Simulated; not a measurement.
## Charge state +1 of Ga_i (8-fold void) in ZnGa2S4 (P-42m)

How does the lattice of ZnGa2S4 (P-42m) respond to Ga_i (8-fold void) at charge +1, and which states lie at the filling edge? The model is a cell of 56 host atoms with 1 Ga put in.

Program: an electronic-structure code. Level of theory: plane-wave PAW DFT, PBEsol; relaxation and single points of a defect supercell at fixed charge in a uniform background. Results are calculated unless marked as measured.

### Step 1. The structure

The cell holds 57 atoms: 8 Zn, 17 Ga and 32 S. Cell: a = 10.316 Å, b = 10.316 Å, c = 10.649 Å, α = 90.0°, β = 90.0°, γ = 90.0°. It derives from ZnGa2S4 (space group P-42m). Nearest the centre at fractional (0.000, 1.000, 0.250): Ga57 at 0.00 Å, S20 at 2.38 Å, S5 at 2.38 Å, S35 at 2.38 Å, S46 at 2.38 Å, Ga16 at 2.58 Å, Ga31 at 2.58 Å, Ga3 at 2.58 Å. The cell carries charge +1.

Structure file:

```xyz
57
Lattice="10.3158 0.0000 0.0000 0.0000 10.3158 0.0000 0.0000 0.0000 10.6494" Properties=species:S:1:pos:R:3 pbc="T T T"
Zn    0.0000    0.0000    0.0000
Ga    0.0000    2.5790    2.6623
Ga    2.5790    0.0000    2.6623
S     3.7887    3.7887    1.2783
S     1.3692    1.3692    1.2783
S     1.3692    3.7887    4.0464
S     3.7887    1.3692    4.0464
Zn    0.0000    0.0000    5.3247
Ga    0.0000    2.5790    7.9870
Ga    2.5790    0.0000    7.9870
S     3.7887    3.7887    6.6030
S     1.3692    1.3692    6.6030
S     1.3692    3.7887    9.3710
S     3.7887    1.3692    9.3710
Zn    0.0000    5.1579    0.0000
Ga    0.0000    7.7369    2.6623
Ga    2.5790    5.1579    2.6623
S     3.7887    8.9466    1.2783
S     1.3692    6.5271    1.2783
S     1.3692    8.9466    4.0464
S     3.7887    6.5271    4.0464
Zn    0.0000    5.1579    5.3247
Ga    0.0000    7.7369    7.9870
Ga    2.5790    5.1579    7.9870
S     3.7887    8.9466    6.6030
S     1.3692    6.5271    6.6030
S     1.3692    8.9466    9.3710
S     3.7887    6.5271    9.3710
Zn    5.1579    0.0000    0.0000
Ga    5.1579    2.5790    2.6623
Ga    7.7369    0.0000    2.6623
S     8.9466    3.7887    1.2783
S     6.5271    1.3692    1.2783
S     6.5271    3.7887    4.0464
S     8.9466    1.3692    4.0464
Zn    5.1579    0.0000    5.3247
Ga    5.1579    2.5790    7.9870
Ga    7.7369    0.0000    7.9870
S     8.9466    3.7887    6.6030
S     6.5271    1.3692    6.6030
S     6.5271    3.7887    9.3710
S     8.9466    1.3692    9.3710
Zn    5.1579    5.1579    0.0000
Ga    5.1579    7.7369    2.6623
Ga    7.7369    5.1579    2.6623
S     8.9466    8.9466    1.2783
S     6.5271    6.5271    1.2783
S     6.5271    8.9466    4.0464
S     8.9466    6.5271    4.0464
Zn    5.1579    5.1579    5.3247
Ga    5.1579    7.7369    7.9870
Ga    7.7369    5.1579    7.9870
S     8.9466    8.9466    6.6030
S     6.5271    6.5271    6.6030
S     6.5271    8.9466    9.3710
S     8.9466    6.5271    9.3710
Ga    0.0000   10.3158    2.6623
```

Known beforehand: the electronic dielectric constant, (6.37, 6.37, 6.30), and the static one, (9.81, 9.81, 9.20), computed on the host (DFPT, PBEsol).

The cell's shortest repeat is 10.3 Å.

### Step 2. Relaxation, PBEsol

Each atom starts 0.05 Å or so off its site in a random direction: a symmetric start keeps its symmetry, and would miss off-centre moves and Jahn–Teller distortions. Forces are taken at one point at (¼, ¼, ¼). The cell holds 1 electron fewer than the neutral one, with a uniform background that keeps it neutral on the whole.

The input, qp1.relax/input.yaml:

```yaml
crystal:
  lattice:
    - [5.15790127, 0.0, 0.0]
    - [0.0, 5.15790127, 0.0]
    - [0.0, 0.0, 5.32468089]
  atoms:
    - { symbol: Zn, position: [0.0, 0.0, 0.0] }
    - { symbol: Ga, position: [0.0, 0.5, 0.5] }
    - { symbol: Ga, position: [0.5, 0.0, 0.5] }
    - { symbol: S, position: [0.73454701, 0.73454701, 0.24007607] }
    - { symbol: S, position: [0.26545299, 0.26545299, 0.24007607] }
    - { symbol: S, position: [0.26545299, 0.73454701, 0.75992393] }
    - { symbol: S, position: [0.73454701, 0.26545299, 0.75992393] }
  supercell: [2, 2, 2]
  defects: [{ interstitial: { symbol: Ga, position: [0.0, 1.0, 0.25] } }]
total_charge: 1
basis:
  ecutwfc: 420
  xc_grid: 2
hamiltonian:
  xc: pbesol
kpoints:
  mp_grid: { grid: [1, 1, 1], shift: [0.25, 0.25, 0.25] }
scf:
  occupations: { method: fixed }
  max_iter: 60
output:
  forces: true
  charged_corrections: { epsilon: [6.37, 6.37, 6.3], static_epsilon: [9.81, 9.81, 9.2] }
relax:
  f_tol: 0.02
  max_steps: 80
  random_displacement: { amplitude: 0.05, seed: 8792 }
checkpoint:
  write: "../qp1.relax.run"
  compress: false
  write_wavefunctions: true
  write_every: 100000
```

The run is started by

```console
$ dft run input.yaml --threads 4 --pin off --max-ram 6594MiB --backend cpu --events-out ev --progress --plain --runs-dir out
```

Numbers of over 12 decimals in the logs are rounded to 6 here.

Log:

```text
[... repeated set-up lines and file paths are left out, and long positions are rounded to six places ...]
Engine: dft, x86_64-unknown-linux-gnu
Pseudopotentials: kind: paw
Pseudopotential: Zn, paw, valence charge 12, recommended cutoff 420 eV (normal), Zn.paw
Pseudopotential: Ga, paw, valence charge 13, recommended cutoff 420 eV (normal), Ga.paw
Pseudopotential: S, paw, valence charge 6, recommended cutoff 420 eV (normal), S.paw
Functional definition: PBEsol
  exchange = pbesol_x
  correlation = pbesol_c
Crystal: 57 atoms, lattice volume = 1133.260 Å³
Basis set: ecut = 420 eV, 22207 PW (Γ), exchange–correlation on 144×144×144 points (8 copies of the dense FFT grid, shifted against one another)
Bands: 311, of which v1, the nominal top of the filled ones, is band 254 counted from 1 (253 counted from 0)
Symmetry: 1 space group operations
k-points: 1
Non-local potential: Zn, projectors of the file, l = 0: 2, l = 1: 2, l = 2: 3, l = 3: 1
Non-local potential: Ga, projectors of the file, l = 0: 2, l = 1: 2, l = 2: 3, l = 3: 1
Non-local potential: S, projectors of the file, l = 0: 2, l = 1: 2, l = 2: 2
PAW form: soft (Blöchl's): semilocal exchange-correlation on the pseudo side does not see the compensation charge
PAW frozen core: Zn, regenerated for the run's functional, and the local potential with it (the file was generated under x = pbe(κ = 0.804, μ = 0.219515), c = pbe(β = 0.066725))
PAW frozen core: Ga, regenerated for the run's functional, and the local potential with it (the file was generated under x = pbe(κ = 0.804, μ = 0.219515), c = pbe(β = 0.066725))
PAW frozen core: S, regenerated for the run's functional, and the local potential with it (the file was generated under x = pbe(κ = 0.804, μ = 0.219515), c = pbe(β = 0.066725))
PAW one-centre angular grid: Zn, 590 points (default); XC on 64 Gauss nodes
PAW one-centre angular grid: Ga, 590 points (default); XC on 64 Gauss nodes
PAW one-centre angular grid: S, 110 points (default); XC on 64 Gauss nodes
Initial density: superposition of atomic densities (neutral atoms scaled as one to the charged cell's electrons: chi_scale 0, normalization atom), corrected by the library's trained network
Initial wavefunctions: pseudopotential atomic-orbital guess
Functional: x = pbesol(κ = 0.804, μ = 0.123457), c = pbesol(β = 0.046)
SCF iter   1: F=—  HF=-118241.224684 eV  |F-HF|=—  |Δ(HF+E_count)|=         —  Δρ=8.48e-3  dr2=1.46e0  ethr=1.77e-3  ⟨swp⟩=4.0  Hψ=959  notcnv=0  defer=55
preconditioner: auto → Resta (q_TF=auto, 2.387 Å⁻¹)  ε∞=4.6  [insulator: Δε(μ)=0.498 eV  Ē_g=13.141 eV  n_scr=252 (ndim 8)  ℏωp=24.9 eV  f_vac=0.008  ε∞_Penn≈4.6]
SCF iter   2: F=—  HF=-118240.856722 eV  |F-HF|=—  |Δ(HF+E_count)|=   3.68e-1  Δρ=3.43e-3  dr2=1.75e-1  ethr=2.87e-4  ⟨swp⟩=2.0  Hψ=564  notcnv=0  defer=55
SCF iter   3: F=—  HF=-118240.807505 eV  |F-HF|=—  |Δ(HF+E_count)|=   4.92e-2  Δρ=1.67e-3  dr2=3.24e-2  ethr=3.44e-5  ⟨swp⟩=2.0  Hψ=519  notcnv=0  defer=55
SCF iter   4: F=—  HF=-118240.796178 eV  |F-HF|=—  |Δ(HF+E_count)|=   1.13e-2  Δρ=6.97e-4  dr2=4.52e-3  ethr=6.38e-6  ⟨swp⟩=2.0  Hψ=519  notcnv=0  defer=55
SCF iter   5: F=—  HF=-118240.796599 eV  |F-HF|=—  |Δ(HF+E_count)|=   4.21e-4  Δρ=3.04e-4  dr2=8.84e-4  ethr=8.90e-7  ⟨swp⟩=2.0  Hψ=595  notcnv=0  defer=55
SCF iter   6: F=—  HF=-118240.796416 eV  |F-HF|=—  |Δ(HF+E_count)|=   1.83e-4  Δρ=1.14e-4  dr2=1.48e-4  ethr=1.74e-7  ⟨swp⟩=2.0  Hψ=517  notcnv=0  defer=55
SCF iter   7: F=—  HF=-118240.796393 eV  |F-HF|=—  |Δ(HF+E_count)|=   2.27e-5  Δρ=3.69e-5  dr2=3.11e-5  ethr=2.92e-8  ⟨swp⟩=2.0  Hψ=517  notcnv=0  defer=55
SCF iter   8: F=-118240.796395 eV  HF=-118240.796396 eV  |F-HF|=1.24e-6  |Δ(HF+E_count)|=   2.70e-6  Δρ=2.09e-5  dr2=7.70e-6  ethr=1.97e-9  ⟨swp⟩=4.0  Hψ=1019  notcnv=0
SCF 1 converged in 8 iterations: F = -118240.796395 eV  dr2 = 7.70e-6
  greatest PAW one-centre occupation: 0.995 electrons in one spin orbital (limit 2), on the Ga atom at site 2 (counted from 0), in its partial waves of l = 2
relax step   1: F+E_penalty+E_count = -118240.79639461 eV  Δ(F+E_penalty+E_count) = +0.000e0 eV  max|allowed force component| = 2.789e0 eV/Å  Δτ_max = 0.0000 Å  (8 SCF iters, dr2 threshold 1.00e-5 eV, accepted)
[... the SCF cycles and remarks between the steps are left out from here to the last step ...]
relax step   2: F+E_penalty+E_count = -118242.82072137 eV  Δ(F+E_penalty+E_count) = -2.024e0 eV  max|allowed force component| = 1.021e0 eV/Å  Δτ_max = 0.1502 Å  (7 SCF iters, dr2 threshold 1.00e-4 eV, accepted)
relax step   3: F+E_penalty+E_count = -118243.51555203 eV  Δ(F+E_penalty+E_count) = -6.948e-1 eV  max|allowed force component| = 5.136e-1 eV/Å  Δτ_max = 0.2000 Å  (6 SCF iters, dr2 threshold 6.51e-5 eV, accepted)
relax step   4: F+E_penalty+E_count = -118243.84288541 eV  Δ(F+E_penalty+E_count) = -3.273e-1 eV  max|allowed force component| = 8.938e-1 eV/Å  Δτ_max = 0.1942 Å  (6 SCF iters, dr2 threshold 3.54e-5 eV, accepted)
relax step   5: F+E_penalty+E_count = -118244.09907455 eV  Δ(F+E_penalty+E_count) = -2.562e-1 eV  max|allowed force component| = 8.578e-1 eV/Å  Δτ_max = 0.1342 Å  (6 SCF iters, dr2 threshold 1.00e-4 eV, accepted)
relax step   6: F+E_penalty+E_count = -118244.35737045 eV  Δ(F+E_penalty+E_count) = -2.583e-1 eV  max|allowed force component| = 4.031e-1 eV/Å  Δτ_max = 0.1947 Å  (6 SCF iters, dr2 threshold 1.00e-4 eV, accepted)
relax step   7: F+E_penalty+E_count = -118244.38890941 eV  Δ(F+E_penalty+E_count) = -3.154e-2 eV  max|allowed force component| = 3.326e-1 eV/Å  Δτ_max = 0.1512 Å  (6 SCF iters, dr2 threshold 3.59e-5 eV, accepted)
relax step   8: F+E_penalty+E_count = -118244.43382695 eV  Δ(F+E_penalty+E_count) = -4.492e-2 eV  max|allowed force component| = 1.575e-1 eV/Å  Δτ_max = 0.0567 Å  (5 SCF iters, dr2 threshold 2.44e-5 eV, accepted)
relax step   9: F+E_penalty+E_count = -118244.54456467 eV  Δ(F+E_penalty+E_count) = -1.107e-1 eV  max|allowed force component| = 3.068e-1 eV/Å  Δτ_max = 0.2000 Å  (7 SCF iters, dr2 threshold 5.56e-6 eV, accepted)
relax step  10: F+E_penalty+E_count = -118244.60781307 eV  Δ(F+E_penalty+E_count) = -6.325e-2 eV  max|allowed force component| = 3.825e-1 eV/Å  Δτ_max = 0.1084 Å  (6 SCF iters, dr2 threshold 2.11e-5 eV, accepted)
relax step  11: F+E_penalty+E_count = -118244.62435343 eV  Δ(F+E_penalty+E_count) = -1.654e-2 eV  max|allowed force component| = 3.516e-1 eV/Å  Δτ_max = 0.1417 Å  (5 SCF iters, dr2 threshold 1.00e-4 eV, accepted)
relax step  12: F+E_penalty+E_count = -118244.61017090 eV  Δ(F+E_penalty+E_count) = +1.418e-2 eV  max|allowed force component| = 6.290e-1 eV/Å  Δτ_max = 0.1191 Å  (6 SCF iters, dr2 threshold 1.00e-4 eV, rejected (line search))
relax step  13: F+E_penalty+E_count = -118244.65256314 eV  Δ(F+E_penalty+E_count) = -2.821e-2 eV  max|allowed force component| = 4.705e-2 eV/Å  Δτ_max = 0.0579 Å  (9 SCF iters, accepted)
relax step  14: F+E_penalty+E_count = -118244.65251928 eV  Δ(F+E_penalty+E_count) = +4.385e-5 eV  max|allowed force component| = 4.303e-2 eV/Å  Δτ_max = 0.0195 Å  (6 SCF iters, rejected (line search))
relax step  15: F+E_penalty+E_count = -118244.65342890 eV  Δ(F+E_penalty+E_count) = -8.658e-4 eV  max|allowed force component| = 3.323e-2 eV/Å  Δτ_max = 0.0094 Å  (7 SCF iters, accepted)
relax step  16: F+E_penalty+E_count = -118244.65228138 eV  Δ(F+E_penalty+E_count) = +1.148e-3 eV  max|allowed force component| = 6.413e-2 eV/Å  Δτ_max = 0.0219 Å  (7 SCF iters, rejected (line search))
SCF iter   1: F=—  HF=-118244.654545 eV  |F-HF|=—  |Δ(HF+E_count)|=         —  Δρ=7.32e-4  dr2=2.54e-3  ethr=5.25e-6  ⟨swp⟩=5.0  Hψ=704  notcnv=0  defer=55
SCF iter   2: F=—  HF=-118244.653972 eV  |F-HF|=—  |Δ(HF+E_count)|=   5.73e-4  Δρ=3.58e-4  dr2=5.32e-4  ethr=5.00e-7  ⟨swp⟩=2.0  Hψ=593  notcnv=0  defer=55
SCF iter   3: F=—  HF=-118244.653866 eV  |F-HF|=—  |Δ(HF+E_count)|=   1.07e-4  Δρ=4.76e-5  dr2=2.18e-5  ethr=1.05e-7  ⟨swp⟩=2.0  Hψ=515  notcnv=0  defer=50
SCF iter   4: F=—  HF=-118244.653961 eV  |F-HF|=—  |Δ(HF+E_count)|=   9.51e-5  Δρ=2.71e-5  dr2=6.73e-6  ethr=4.29e-9  ⟨swp⟩=2.0  Hψ=515  notcnv=0  defer=50
SCF iter   5: F=—  HF=-118244.653957 eV  |F-HF|=—  |Δ(HF+E_count)|=   3.97e-6  Δρ=8.38e-6  dr2=7.90e-7  ethr=1.33e-9  ⟨swp⟩=2.0  Hψ=515  notcnv=0  defer=50
SCF iter   6: F=—  HF=-118244.653957 eV  |F-HF|=—  |Δ(HF+E_count)|=   6.93e-8  Δρ=4.42e-6  dr2=2.07e-7  ethr=1.55e-10  ⟨swp⟩=2.0  Hψ=441  notcnv=0  defer=50
SCF iter   7: F=-118244.653957 eV  HF=-118244.653957 eV  |F-HF|=2.27e-9  |Δ(HF+E_count)|=   3.82e-8  Δρ=1.60e-6  dr2=4.17e-8  ethr=1.97e-11  ⟨swp⟩=4.0  Hψ=1017  notcnv=0
SCF 17 converged in 7 iterations: F = -118244.653957 eV  dr2 = 4.17e-8
relax step  17: F+E_penalty+E_count = -118244.65395662 eV  Δ(F+E_penalty+E_count) = -5.277e-4 eV  max|allowed force component| = 8.359e-3 eV/Å  Δτ_max = 0.0064 Å  (7 SCF iters, accepted)
NSCF: frozen V_eff on 1 k-points
the band table was solved once a step of the walk had ended and its energy, with any forces and stress, was formed, with the checks that follow a solve (1227 applications of the Hamiltonian). They found nothing against the state; [...]
SCF converged after 7 iterations
Free energy (F): -118244.653957 eV
Harris-Foulkes:  -118244.653957 eV  (|F-HF|=2.27e-9)
Internal energy: -118244.653957 eV  (E = F + TS)
E sigma→0 (E₀):  -118244.653957 eV
Fermi energy:    6.662373 eV
--- Per-component energies (eV) ---
  E_band       = -1197.697053
  E_kinetic    = 6426.865598
  E_local      = -57759.605881  (includes V_loc(G=0)·N_el)
  E_nonlocal   = 13110.111954
  E_hartree    = 25791.876019
  E_xc         = -5313.969462
  E_vxc        = -4189.245658  (∫ρ·V_xc dr)
  E_paw        = -66192.104036  (= ΣΔE_a)
  E_vpaw       = -10369.567420  (= ΣTr[D̂ρ^β])
  E_aug_tail   = -0.004864  (compensation charges beyond the density's cutoff)
  E_ewald      = -34330.855126
  E_core_change = 23.031840  (= ΣΔE_core)
  E_smearing   = -0.000000  (= −TS)
  E_closure    = -0.000000  (closes the sum)
  E_deformation_potential = 12.722473  (in the stress; not in F)
  Σ components = -118244.653957   (vs F -118244.653957, Δ=0.00e0)
--- Forces (eV/Å), atoms counted from 1 ---
  atom   1  Zn     0.00035067    -0.00134190     0.00593963
  atom   2  Ga    -0.00243742     0.00230035     0.00207974
  atom   3  Ga     0.00181634     0.00742400     0.00142407
  [... 1 atom left out ...]
  atom   5  S      0.00126649    -0.00343331    -0.00146885
  [... 2 atoms left out ...]
  atom   8  Zn     0.00053276    -0.00354368     0.00835880
  [... 7 atoms left out ...]
  atom  16  Ga    -0.00097920    -0.00085111     0.00125439
  [... 3 atoms left out ...]
  atom  20  S      0.00385231     0.00427825    -0.00424846
  [... 10 atoms left out ...]
  atom  31  Ga     0.00185302     0.00256521     0.00364629
  [... 3 atoms left out ...]
  atom  35  S     -0.00460978    -0.00086388    -0.00589909
  [... 10 atoms left out ...]
  atom  46  S     -0.00031214     0.00177858    -0.00229389
  [... 10 atoms left out ...]
  atom  57  Ga    -0.00140564    -0.00089318     0.00153292
  max |Σ_I F_I| component: 2.00e-5 eV/Å
--- Charged-cell corrections in eV (Makov–Payne, q = +1.000 e, ε = [9.810, 9.810, 9.200]) ---
  F (periodic)     = -118244.653957  (uncorrected; the corrections below are reported, never added to it)
  E_corr1          = +0.203769  (monopole, q²α_M/2ε̄L, of the cell on which ε is isotropic)
  F Makov-Payne    = -118244.450188  (F + E_corr1; no measured alignment; for a localised charge, not one spread in a band: unchecked)
  no potential alignment in this run, which stands beside a crystal: run the host's input off dft write-host-input, and read the two finished runs by dft place-levels (neither reads a slab, a wire or a sheet, whose cell leaves a vacuum)
--- Band table (eV) ---
  k-point 0: bands = ["-8.7805", "-8.7667", "-8.7363", "-8.7157", [... 303 left out ...] "12.1857", "12.2087", "12.2809", "12.3291"]
--- Relaxed structure (17 steps of the walk, 14 accepted, 0 SCFs on fresh bases) ---
  F+E_penalty+E_count = -118244.65395662 eV   max|allowed force component| = 8.359e-3 eV/Å
  atoms:
    - { symbol: Zn, position: [0.009519, 0.014813, -0.012232] }
    - { symbol: Ga, position: [0.008124, 0.268967, 0.230320] }
    - { symbol: Ga, position: [0.258860, 0.032913, 0.218067] }
    [... 1 atom left out ...]
    - { symbol: S, position: [0.138591, 0.172513, 0.082772] }
    [... 2 atoms left out ...]
    - { symbol: Zn, position: [-0.001989, -0.016903, 0.536002] }
    [... 7 atoms left out ...]
    - { symbol: Ga, position: [-0.004218, 0.712771, 0.273096] }
    [... 3 atoms left out ...]
    - { symbol: S, position: [0.109284, 0.819551, 0.425711] }
    [... 10 atoms left out ...]
    - { symbol: Ga, position: [0.743184, 0.001353, 0.249184] }
    [... 3 atoms left out ...]
    - { symbol: S, position: [0.895356, 0.120838, 0.366680] }
    [... 10 atoms left out ...]
    - { symbol: S, position: [0.895510, 0.877430, 0.138675] }
    [... 10 atoms left out ...]
    - { symbol: Ga, position: [0.051680, -0.025490, 0.280607] }
```

It took 2.3 min on 4 threads of Intel Xeon Platinum 8488C (Sapphire Rapids), shared host; peak memory 2.2 GiB; 8.7 min of CPU time.

Step by step:

| step | energy less that of the first step (eV) | largest force component (eV/Å) |
| --- | --- | --- |
| 1 | 0.0000 | 2.7888 |
| 2 | -2.0243 | 1.0210 |
| 3 | -2.7192 | 0.5136 |
| 4 | -3.0465 | 0.8938 |
| 5 | -3.3027 | 0.8578 |
| 6 | -3.5610 | 0.4031 |
| 7 | -3.5925 | 0.3326 |
| 8 | -3.6374 | 0.1575 |
| 9 | -3.7482 | 0.3068 |
| 10 | -3.8114 | 0.3825 |
| 11 | -3.8280 | 0.3516 |
| 12 | -3.8138 | 0.6290 |
| 13 | -3.8562 | 0.0471 |
| 14 | -3.8561 | 0.0430 |
| 15 | -3.8570 | 0.0332 |
| 16 | -3.8559 | 0.0641 |
| 17 | -3.8576 | 0.0084 |

Relaxation steps 12, 14, 16 were tried and not accepted.

The atoms that moved most (Å, from the sites as typed, ahead of the random displacement, the mean shift of all atoms taken out):

| atom | dx | dy | dz | length |
| --- | --- | --- | --- | --- |
| S20 | -0.242 | -0.485 | 0.488 | 0.729 |
| Ga57 | 0.533 | -0.255 | 0.326 | 0.675 |
| S5 | 0.060 | 0.418 | -0.397 | 0.579 |
| Ga3 | 0.091 | 0.347 | -0.340 | 0.494 |
| Ga16 | -0.044 | -0.376 | 0.246 | 0.452 |
| Zn8 | -0.021 | -0.167 | 0.384 | 0.419 |
| S46 | 0.291 | 0.113 | 0.199 | 0.370 |
| S35 | 0.289 | -0.115 | -0.141 | 0.342 |

The largest force component ends at 0.0084 eV/Å, within the tolerance of 0.02 eV/Å. The energy fell by 3.86 eV, counted from the randomly displaced start.

Neighbours of Ga57 at the end:

```csv
atom,distance (Å)
S20,2.301
Ga3,2.318
S35,2.391
S46,2.425
Ga16,2.762
Zn8,2.777
S5,3.068
Ga2,3.117
Zn1,3.176
```

(Part 1 of 3 ends here.)

[Logs are printed without paths, hosts, clocks, repeated set-up lines and the standing remarks that a program may print on its own settings, such as how far it seeks lower states.]

[Hosts, paths, dates, database ids (printed as entryN), source tags and the programs' standing remarks are cut or masked in the printed files.]

[A defect's name tells the site on which it was built; relaxed atoms can leave that site.]

[For some hosts the program warned that the k-mesh of the response run may be too coarse for force constants and the static dielectric constant; such warnings are not shown here.]
